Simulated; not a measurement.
## Polarisability and absorbance of two-dimensional Li2ZrN2 (model structure)

A sheet has no bulk dielectric constant, so the results for Li2ZrN2 (model structure) are given per area. The structure is a model built here, which may or may not match a known phase.

Program: an electronic-structure code. Level of theory: DFT, PBE, plane-wave PAW, default files, scalar-relativistic, independent-particle optical response without local fields. Results are calculated unless marked as measured.

## (1) Set-up

The cell holds 5 atoms: 1 Zr, 2 N and 2 Li. Cell: a = 5.202 Å, b = 3.003 Å, c = 33.125 Å, α = 90.0°, β = 90.0°, γ = 150.0°. All Na replaced by Li in a single layer of Na2ZrN2. Vacuum lies along c. The height across the vacuum is the one that the program set for its solve, not the one typed.

Structure file:

```
Zr N Li
1.0
     5.20213    0.00000    0.00000
    -2.60107    1.50173    0.00000
     0.00000    0.00000   33.12481
Zr N Li
1 2 2
Direct
  0.00000 0.00000 0.32018
  0.66667 0.00000 0.35170
  0.33333 0.00000 0.28865
  0.33333 0.00000 0.39055
  0.66667 0.00000 0.24980
```

## (2) Relaxation

Spectra hang on bond lengths, so the cell is first brought to its minimum.

This step: DFT, PBE, plane-wave PAW, default files, scalar-relativistic, relaxation.

Input file input.yaml:

```yaml
crystal:
  lattice:
    - [5.20213125, 0.0, 0.0]
    - [-2.60106563, 1.50172594, 0.0]
    - [0.0, 0.0, 21.21167736]
  atoms:
    - { symbol: Zr, position: [0.0, 0.0, 0.5] }
    - { symbol: "N", position: [0.66666667, 0.0, 0.54923224] }
    - { symbol: "N", position: [0.33333333, 0.0, 0.45076776] }
    - { symbol: Li, position: [0.33333333, 0.0, 0.60990181] }
    - { symbol: Li, position: [0.66666667, 0.0, 0.39009819] }
  periodic: [true, true, false]
kpoints:
  mp_grid: { grid: [17, 17, 1] }
scf:
  occupations: { method: fermi_dirac, width: 0.05 }
hamiltonian:
  xc: pbe
  pseudopotentials: { kind: paw }
output:
  forces: true
  stress: true
relax:
  f_tol: 0.02
  max_steps: 50
  cell: {}
```

The run is started by

```bash
$ dft run input.yaml --threads 4 --pin off --max-ram 8192MiB --backend cpu --events-out ev --progress --plain --runs-dir out
```

Numbers of over 12 decimals in the logs are rounded to 6 here.

Output:

```text
Warning: crystal.periodic: the lattice vector that does not repeat stood 0.000° off the slab's normal, 21.212 Å along it as the deck builds it. The run solves the slab on a vector along the normal, 33.125 Å long, with every atom where it was (on the deck's vector they left 16.55 Å outside them, and the widest stretch free of ions among them is 1.29 Å). A fractional position that the run reports is one of the run's ce [...]
crystal.periodic: the lattice vector that does not repeat stood 0.000° off the slab's normal, 21.212 Å along it as the deck builds it. The run solves the slab on a vector along the normal, 33.125 Å long, with every atom where it was (on the deck's vector they left 16.55 Å outside them, and the widest stretch free of ions among them is 1.29 Å). A fractional position that the run reports is one of the run's cell, which [...]
Engine: dft, x86_64-unknown-linux-gnu
Pseudopotentials: kind: paw
Pseudopotential: Zr, paw, valence charge 12, recommended cutoff 420 eV (normal), Zr.paw
Pseudopotential: N, paw, valence charge 5, recommended cutoff 420 eV (normal), N.paw
Pseudopotential: Li, paw, valence charge 3, recommended cutoff 420 eV (normal), Li.paw
Functional definition: PBE
  parameter kappa = 0.804
  parameter beta = 0.066725
  exchange = pbe_x(kappa = kappa, mu = beta*pi^2/3)
  correlation = pbe_c(beta = beta)
Crystal: 5 atoms, lattice volume = 258.777 Å³
Basis set: ecut = 420 eV, 4875 PW (Γ), exchange–correlation on 72×48×450 points (8 copies of the dense FFT grid, shifted against one another)
Bands: 19, of which v1, the nominal top of the filled ones, is band 14 counted from 1 (13 counted from 0)
Symmetry: 12 space group operations
Space group: P-3m1 (ITA 164), of the structure as read, at distance tolerance 6.4e-5 Å
k-points: 33 of 289
Non-local potential: Zr, projectors of the file, l = 0: 3, l = 1: 2, l = 2: 2, l = 3: 2
Non-local potential: N, projectors of the file, l = 0: 2, l = 1: 2, l = 2: 1
Non-local potential: Li, projectors of the file, l = 0: 3, l = 1: 2, l = 2: 1
PAW form: soft (Blöchl's): semilocal exchange-correlation on the pseudo side does not see the compensation charge
PAW one-centre angular grid: Zr, 590 points (default); XC on 64 Gauss nodes
PAW one-centre angular grid: N, 110 points (default); XC on 64 Gauss nodes
PAW one-centre angular grid: Li, 110 points (default); XC on 64 Gauss nodes
Initial density: superposition of atomic densities (neutral atoms: chi_scale 0, normalization atom), corrected by the library's trained network
Initial wavefunctions: pseudopotential atomic-orbital guess
Functional: x = pbe(κ = 0.804, μ = 0.219515), c = pbe(β = 0.066725)
SCF iter   1: F=—  HF=-5363.780378 eV  |F-HF|=—  |Δ(HF+E_count)|=         —  Δρ=2.41e-3  dr2=6.94e-2  ethr=1.77e-3  ⟨swp⟩=13.5  Hψ=5467  notcnv=0
preconditioner: auto → LDOS  [metal: Δε(μ)=0.106 eV  Ē_g=8.717 eV  σ=0.050 eV  W_gap=0.45  n_scr=18 (ndim 8)  ℏωp=9.2 eV  f_vac=0.727  D(μ)=0.83/eV (n_scr^D=8)  β→1.0]
SCF iter   2: F=—  HF=-5363.783532 eV  |F-HF|=—  |Δ(HF+E_count)|=   3.15e-3  Δρ=2.07e-3  dr2=6.11e-2  ethr=2.48e-4  ⟨swp⟩=4.4  Hψ=1847  notcnv=0  defer=22
SCF iter   3: F=—  HF=-5363.773064 eV  |F-HF|=—  |Δ(HF+E_count)|=   1.05e-2  Δρ=3.49e-4  dr2=1.57e-3  ethr=2.18e-4  ⟨swp⟩=2.7  Hψ=1030  notcnv=0  defer=22
SCF iter   4: F=—  HF=-5363.773447 eV  |F-HF|=—  |Δ(HF+E_count)|=   3.83e-4  Δρ=2.89e-4  dr2=3.10e-4  ethr=5.59e-6  ⟨swp⟩=2.7  Hψ=1171  notcnv=0  defer=22
SCF iter   5: F=—  HF=-5363.773399 eV  |F-HF|=—  |Δ(HF+E_count)|=   4.81e-5  Δρ=6.66e-5  dr2=4.90e-5  ethr=1.11e-6  ⟨swp⟩=3.5  Hψ=1367  notcnv=0  defer=22
SCF iter   6: F=—  HF=-5363.773410 eV  |F-HF|=—  |Δ(HF+E_count)|=   1.11e-5  Δρ=6.02e-5  dr2=1.25e-5  ethr=1.75e-7  ⟨swp⟩=2.9  Hψ=1196  notcnv=0  defer=22
SCF iter   7: F=—  HF=-5363.773409 eV  |F-HF|=—  |Δ(HF+E_count)|=   1.12e-6  Δρ=1.97e-5  dr2=1.56e-6  ethr=4.45e-8  ⟨swp⟩=3.2  Hψ=1120  notcnv=0  defer=22
SCF iter   8: F=—  HF=-5363.773410 eV  |F-HF|=—  |Δ(HF+E_count)|=   8.74e-7  Δρ=1.14e-5  dr2=3.33e-7  ethr=5.56e-9  ⟨swp⟩=2.9  Hψ=1251  notcnv=0  defer=22
SCF iter   9: F=-5363.773410 eV  HF=-5363.773410 eV  |F-HF|=4.55e-9  |Δ(HF+E_count)|=   5.40e-8  Δρ=2.75e-6  dr2=1.49e-8  ethr=3.57e-10  ⟨swp⟩=7.0  Hψ=2773  notcnv=0
SCF 1 converged in 9 iterations: F = -5363.773410 eV  dr2 = 1.49e-8
  greatest PAW one-centre occupation: 1.000 electrons in one spin orbital (limit 2), on the Li atom at site 4 (counted from 0), in its partial waves of l = 0
relax step   1: F+E_penalty+E_count = -5363.77341019 eV  Δ(F+E_penalty+E_count) = +0.000e0 eV  max|allowed force component| = 6.199e0 eV/Å  Δτ_max = 0.0000 Å  P = +37.560 N/m  Ω = 258.777 Å³  fix = [c, alpha, beta]  reactions: c +0.000 N/m  (9 SCF iters, dr2 threshold 1.00e-7 eV, accepted)
Crystal: 5 atoms, lattice volume = 284.590 Å³
Basis set: ecut = 420 eV, 5511 PW (Γ), exchange–correlation on 72×48×450 points (8 copies of the dense FFT grid, shifted against one another)
Initial density: handed on by an earlier stage of this run
Initial wavefunctions: those handed on with the density
SCF iter   1: F=—  HF=-5366.518144 eV  |F-HF|=—  |Δ(HF+E_count)|=         —  Δρ=1.40e-2  dr2=2.31e0  ethr=3.10e-3  ⟨swp⟩=10.8  Hψ=3974  notcnv=0
preconditioner: auto → LDOS  [metal: Δε(μ)=0.047 eV  Ē_g=7.929 eV  σ=0.050 eV  W_gap=0.23  n_scr=18 (ndim 8)  ℏωp=8.8 eV  f_vac=0.752  D(μ)=0.94/eV (n_scr^D=8)  β→1.0]
SCF iter   2: F=—  HF=-5366.695175 eV  |F-HF|=—  |Δ(HF+E_count)|=   1.77e-1  Δρ=1.41e-2  dr2=2.72e0  ethr=3.10e-3  ⟨swp⟩=4.8  Hψ=1928  notcnv=0  defer=22
preconditioner: auto → Resta (q_TF=auto, 1.854 Å⁻¹)  ε∞=2.0  [insulator: Δε(μ)=0.779 eV  Ē_g=8.640 eV  σ=0.050 eV  W_gap=1.00  n_scr=18 (ndim 8)  ℏωp=8.8 eV  f_vac=0.773  D(μ)=0.00/eV (n_scr^D=0)  ε∞_Penn≈2.0  vacuum switching on, ρ_ref=5.4e-3 e/Å³  β→0.5]
SCF iter   3: F=—  HF=-5366.118336 eV  |F-HF|=—  |Δ(HF+E_count)|=   5.77e-1  Δρ=4.70e-3  dr2=2.09e-1  ethr=3.10e-3  ⟨swp⟩=3.8  Hψ=1709  notcnv=0  defer=20
SCF iter   4: F=—  HF=-5366.089339 eV  |F-HF|=—  |Δ(HF+E_count)|=   2.90e-2  Δρ=1.78e-3  dr2=2.89e-2  ethr=7.46e-4  ⟨swp⟩=3.1  Hψ=1234  notcnv=0  defer=21
SCF iter   5: F=—  HF=-5366.093794 eV  |F-HF|=—  |Δ(HF+E_count)|=   4.45e-3  Δρ=1.59e-3  dr2=6.43e-2  ethr=1.03e-4  ⟨swp⟩=5.4  Hψ=1707  notcnv=0  defer=22
SCF iter   6: F=—  HF=-5366.088471 eV  |F-HF|=—  |Δ(HF+E_count)|=   5.32e-3  Δρ=9.95e-4  dr2=2.02e-2  ethr=1.03e-4  ⟨swp⟩=2.5  Hψ=829  notcnv=0  defer=21
SCF iter   7: F=—  HF=-5366.086277 eV  |F-HF|=—  |Δ(HF+E_count)|=   2.19e-3  Δρ=3.60e-4  dr2=2.15e-3  ethr=7.21e-5  ⟨swp⟩=2.6  Hψ=802  notcnv=0  defer=21
[...]
SCF iter   4: F=—  HF=-5366.336884 eV  |F-HF|=—  |Δ(HF+E_count)|=   1.15e-4  Δρ=1.67e-4  dr2=1.30e-4  ethr=9.75e-6  ⟨swp⟩=2.8  Hψ=1158  notcnv=0  defer=8
SCF iter   5: F=—  HF=-5366.336979 eV  |F-HF|=—  |Δ(HF+E_count)|=   9.54e-5  Δρ=5.00e-5  dr2=7.36e-6  ethr=4.66e-7  ⟨swp⟩=2.7  Hψ=1140  notcnv=0  defer=10
SCF iter   6: F=—  HF=-5366.336987 eV  |F-HF|=—  |Δ(HF+E_count)|=   8.27e-6  Δρ=1.43e-5  dr2=2.28e-6  ethr=2.63e-8  ⟨swp⟩=3.5  Hψ=1245  notcnv=0  defer=10
SCF iter   7: F=-5366.336987 eV  HF=-5366.336987 eV  |F-HF|=5.32e-8  |Δ(HF+E_count)|=   1.28e-7  Δρ=5.19e-6  dr2=6.29e-8  ethr=1.79e-9  ⟨swp⟩=4.8  Hψ=2959  notcnv=0
SCF 3 converged in 7 iterations: F = -5366.336987 eV  dr2 = 6.29e-8
relax step   3: F+E_penalty+E_count = -5366.33698739 eV  Δ(F+E_penalty+E_count) = -2.509e-1 eV  max|allowed force component| = 4.606e-1 eV/Å  Δτ_max = 0.1961 Å  P = +2.103 N/m  Ω = 298.614 Å³  energy of the carried Pulay correction = -1.913e-2 eV  fix = [c, alpha, beta]  reactions: c +0.000 N/m  (7 SCF iters, dr2 threshold 5.00e-7 eV, accepted)
[...]
relax step   4: F+E_penalty+E_count = -5366.36676598 eV  Δ(F+E_penalty+E_count) = -2.978e-2 eV  max|allowed force component| = 6.517e-2 eV/Å  Δτ_max = 0.0485 Å  P = +1.240 N/m  Ω = 297.759 Å³  energy of the carried Pulay correction = -1.874e-2 eV  fix = [c, alpha, beta]  reactions: c +0.000 N/m  (7 SCF iters, dr2 threshold 5.00e-7 eV, accepted)
[...]
relax step   5: F+E_penalty+E_count = -5366.36885204 eV  Δ(F+E_penalty+E_count) = -2.086e-3 eV  max|allowed force component| = 3.915e-2 eV/Å  Δτ_max = 0.0104 Å  P = -0.020 N/m  Ω = 300.368 Å³  energy of the carried Pulay correction = -1.991e-2 eV  fix = [c, alpha, beta]  reactions: c -0.000 N/m  (5 SCF iters, dr2 threshold 5.00e-7 eV, accepted)
[...]
relax step   6: F+E_penalty+E_count = -5366.36900782 eV  Δ(F+E_penalty+E_count) = -1.558e-4 eV  max|allowed force component| = 1.343e-2 eV/Å  Δτ_max = 0.0032 Å  P = -0.033 N/m  Ω = 300.314 Å³  energy of the carried Pulay correction = -1.988e-2 eV  fix = [c, alpha, beta]  reactions: c -0.000 N/m  (5 SCF iters, dr2 threshold 9.58e-8 eV, accepted)
[...]
relax step   7: F+E_penalty+E_count = -5366.41189306 eV  Δ(F+E_penalty+E_count) = -4.289e-2 eV  max|allowed force component| = 1.763e-2 eV/Å  Δτ_max = 0.0000 Å  P = +0.665 N/m  Ω = 300.314 Å³  fix = [c, alpha, beta]  reactions: c +0.000 N/m  stress off target by 6.65e-1 N/m on what of the cell is left free  SCF on the basis re-selected at this cell (its energy is not comparable with the rows above)  (8 SCF iters)
[...]
relax step   8: F+E_penalty+E_count = -5366.41243028 eV  Δ(F+E_penalty+E_count) = -5.372e-4 eV  max|allowed force component| = 1.578e-3 eV/Å  Δτ_max = 0.0036 Å  P = +0.052 N/m  Ω = 301.929 Å³  energy of the carried Pulay correction = -6.084e-4 eV  fix = [c, alpha, beta]  reactions: c +0.000 N/m  (5 SCF iters, dr2 threshold 5.00e-7 eV, accepted)
[...]
relax step   9: F+E_penalty+E_count = -5366.41238299 eV  Δ(F+E_penalty+E_count) = +4.729e-5 eV  max|allowed force component| = 4.861e-4 eV/Å  Δτ_max = 0.0004 Å  P = +0.001 N/m  Ω = 302.072 Å³  energy of the carried Pulay correction = -6.635e-4 eV  fix = [c, alpha, beta]  reactions: c +0.000 N/m  (5 SCF iters, dr2 threshold 3.11e-9 eV, accepted)
iter 1 solved again at ethr=4.17e-7 eV; its pass at ethr=3.10e-3 eV (dr2=1.17e-4 eV) is discarded
SCF iter   1: F=—  HF=-5366.412918 eV  |F-HF|=—  |Δ(HF+E_count)|=         —  Δρ=1.58e-5  dr2=7.69e-8  ethr=4.17e-7  ⟨swp⟩=5.0  Hψ=6889  notcnv=0
eigensolver tolerance schedule: the retry pair's looser diagonalisation over-reported the residual by 1517.48 of it (diagonalisation noise at 0.26 of the residual, at the tolerance the schedule requests for it); recorded, not acted on — ethr = c·dr2/N_el stays at c = 1.0e-1
preconditioner: auto → Resta (q_TF=auto, 1.835 Å⁻¹)  ε∞=2.0  [insulator: Δε(μ)=0.924 eV  Ē_g=8.355 eV  σ=0.050 eV  W_gap=1.00  n_scr=18 (ndim 8)  ℏωp=8.5 eV  f_vac=0.781  D(μ)=0.00/eV (n_scr^D=0)  ε∞_Penn≈2.0  vacuum switching on, ρ_ref=5.1e-3 e/Å³]
SCF iter   2: F=—  HF=-5366.412986 eV  |F-HF|=—  |Δ(HF+E_count)|=   6.88e-5  Δρ=7.92e-6  dr2=2.85e-8  ethr=2.75e-10  ⟨swp⟩=4.6  Hψ=1847  notcnv=0
SCF iter   3: F=—  HF=-5366.413024 eV  |F-HF|=—  |Δ(HF+E_count)|=   3.77e-5  Δρ=3.81e-6  dr2=8.79e-9  ethr=1.02e-10  ⟨swp⟩=2.8  Hψ=987  notcnv=0
SCF iter   4: F=—  HF=-5366.413040 eV  |F-HF|=—  |Δ(HF+E_count)|=   1.63e-5  Δρ=5.22e-7  dr2=5.93e-10  ethr=3.14e-11  ⟨swp⟩=3.7  Hψ=1291  notcnv=0
SCF iter   5: F=—  HF=-5366.413041 eV  |F-HF|=—  |Δ(HF+E_count)|=   3.26e-7  Δρ=1.21e-7  dr2=5.30e-11  ethr=2.12e-12  ⟨swp⟩=3.2  Hψ=1252  notcnv=0
SCF iter   6: F=-5366.413041 eV  HF=-5366.413041 eV  |F-HF|=1.14e-8  |Δ(HF+E_count)|=   1.87e-9  Δρ=6.06e-8  dr2=6.13e-12  ethr=1.00e-12  ⟨swp⟩=8.8  Hψ=3453  notcnv=0
SCF 10 converged in 6 iterations: F = -5366.413041 eV  dr2 = 6.13e-12
relax step  10: F+E_penalty+E_count = -5366.41304080 eV  Δ(F+E_penalty+E_count) = -6.578e-4 eV  max|allowed force component| = 4.301e-4 eV/Å  Δτ_max = 0.0000 Å  P = +0.004 N/m  Ω = 302.072 Å³  fix = [c, alpha, beta]  reactions: c +0.000 N/m  stress off target by 4.25e-3 N/m on what of the cell is left free  SCF on the basis re-selected at this cell (its energy is not comparable with the rows above)  (6 SCF iters)
basis re-selected at this cell: Δ(F+E_penalty+E_count) = -6.578e-4 eV, ΔP = +0.003 N/m vs the last step (what re-selecting the basis moved, of the pressure what is left beyond the Pulay correction that the steps carried, after the strain that the cell walked since its last selection, with what the two solves' SCF thresholds leave and, on support functions, any second-order correction that the steps lacked; it is no m [...]
SCF converged after 6 iterations
Free energy (F): -5366.413041 eV
Harris-Foulkes:  -5366.413041 eV  (|F-HF|=1.14e-8)
Internal energy: -5366.413039 eV  (E = F + TS)
E sigma→0 (E₀):  -5366.413040 eV
Entropy (-TS):   -0.000002 eV (-0.000 meV/atom)
Fermi energy:    -1.817502 eV
--- Per-component energies (eV) ---
  E_band       = -570.216214
  E_kinetic    = 641.139588
  E_local      = -54092.247367  (includes V_loc(G=0)·N_el)
  E_nonlocal   = 101.183977
  E_hartree    = 26648.465674
  E_xc         = -306.465753
  E_vxc        = -375.457126  (∫ρ·V_xc dr)
  E_paw        = -3248.898272  (= ΣΔE_a)
  E_vpaw       = -141.767200  (= ΣTr[D̂ρ^β])
  E_aug_tail   = 0.000270  (compensation charges beyond the density's cutoff)
  E_ewald      = 24890.408844
  E_smearing   = -0.000002  (= −TS)
  E_closure    = 0.000000  (closes the sum)
  Σ components = -5366.413041   (vs F -5366.413041, Δ=0.00e0)
--- Forces (eV/Å), atoms counted from 1 ---
  atom   1  Zr     0.00000000     0.00000000     0.00000000
  atom   2  N     -0.00000000     0.00000000     0.00043010
  atom   3  N     -0.00000000    -0.00000000    -0.00043010
  atom   4  Li     0.00000000     0.00000000    -0.00002746
  atom   5  Li    -0.00000000    -0.00000000     0.00002746
  max |Σ_I F_I| component: 1.39e-17 eV/Å
--- 2D stress c σ (N/m, compression-positive) ---
        0.004249       0.000000       0.000000
       -0.000000       0.004249       0.000000
        0.000000       0.000000       0.000000
  P = ½ c Tr σ = 0.0042 N/m
--- Relaxed structure (8 steps of the walk, 8 accepted, 2 SCFs on fresh bases) ---
  F+E_penalty+E_count = -5366.41304080 eV   max|allowed force component| = 4.301e-4 eV/Å   (the final SCF, on the basis selected at the relaxed cell)
  cell:  # Å, volume = 302.0720 Å³
    - [5.620486, 9.356710135242033e-9, 0]
    - [-2.810243, 1.622494, 0]
    - [0, 0, 33.124807]
  atoms:
    - { symbol: Zr, position: [0, 0, 0.320178] }
    - { symbol: N, position: [0.666667, -4.575265835386967e-18, 0.357309] }
    - { symbol: N, position: [0.333333, 4.575264594616048e-18, 0.283047] }
    - { symbol: Li, position: [0.333333, 5.88600010401655e-18, 0.383344] }
    - { symbol: Li, position: [0.666667, -5.886002999148694e-18, 0.257012] }
```

Wall time 23 s (4 threads of Intel Xeon Platinum 8375C at 2.90GHz (Ice Lake), shared host); peak memory 0.97 GiB.

With the open boundary the program solves in a cell lengthened to 33.1 Å along the normal; volumes below are of that cell.

Step by step:

```
step  energy less that of the first step (eV)  largest force component (eV/Å)  volume (Å³)
   1                                   0.0000                          6.1994       258.78
   2                                  -2.3127                          1.4517       284.59
   3                                  -2.5636                          0.4606       298.61
   4                                  -2.5934                          0.0652       297.76
   5                                  -2.5954                          0.0391       300.37
   6                                  -2.5956                          0.0134       300.31
  7*                                  -2.6385                          0.0176       300.31
   8                                  -2.6390                          0.0016       301.93
   9                                  -2.6390                          0.0005       302.07
 10*                                  -2.6396                          0.0004       302.07
```

Relaxation steps marked * repeat the geometry before them on a plane-wave basis chosen anew for their cell, so energy and pressure can jump there.

Forces are held to the 12 operations that the run works with; a distortion that breaks them can't arise in this run.

```
cell as run  before  after  change
      a (Å)   5.202  5.620  +8.0 %
      b (Å)   3.003  3.245  +8.0 %
```

The atoms that moved most (Å, along periodic axes as changes of fractional coordinates times the final cell, across vacuum about the mean position):

```
atom     dx     dy      dz  length
 Li5  0.000  0.000   0.239   0.239
 Li4  0.000  0.000  -0.239   0.239
  N2  0.000  0.000   0.186   0.186
  N3  0.000  0.000  -0.186   0.186
```

Final coordinates:

```xyz
5
Lattice="5.6205 0.0000 0.0000 -2.8102 1.6225 0.0000 0.0000 0.0000 33.1248" Properties=species:S:1:pos:R:3
Zr    0.0000    0.0000   10.6058
N     3.7470    0.0000   11.8358
N     1.8735    0.0000    9.3759
Li    1.8735    0.0000   12.6982
Li    3.7470    0.0000    8.5135
```

The relaxation ends with a largest force component of 4.3e-4 eV/Å.

[end of part 1 of 3]

[Logs are printed without paths, hosts, clocks, repeated set-up lines and the standing remarks that a program may print on its own settings, such as how far it seeks lower states.]

[Hosts, paths, dates, database ids (printed as entryN), source tags and the programs' standing remarks are cut or masked in the printed files.]
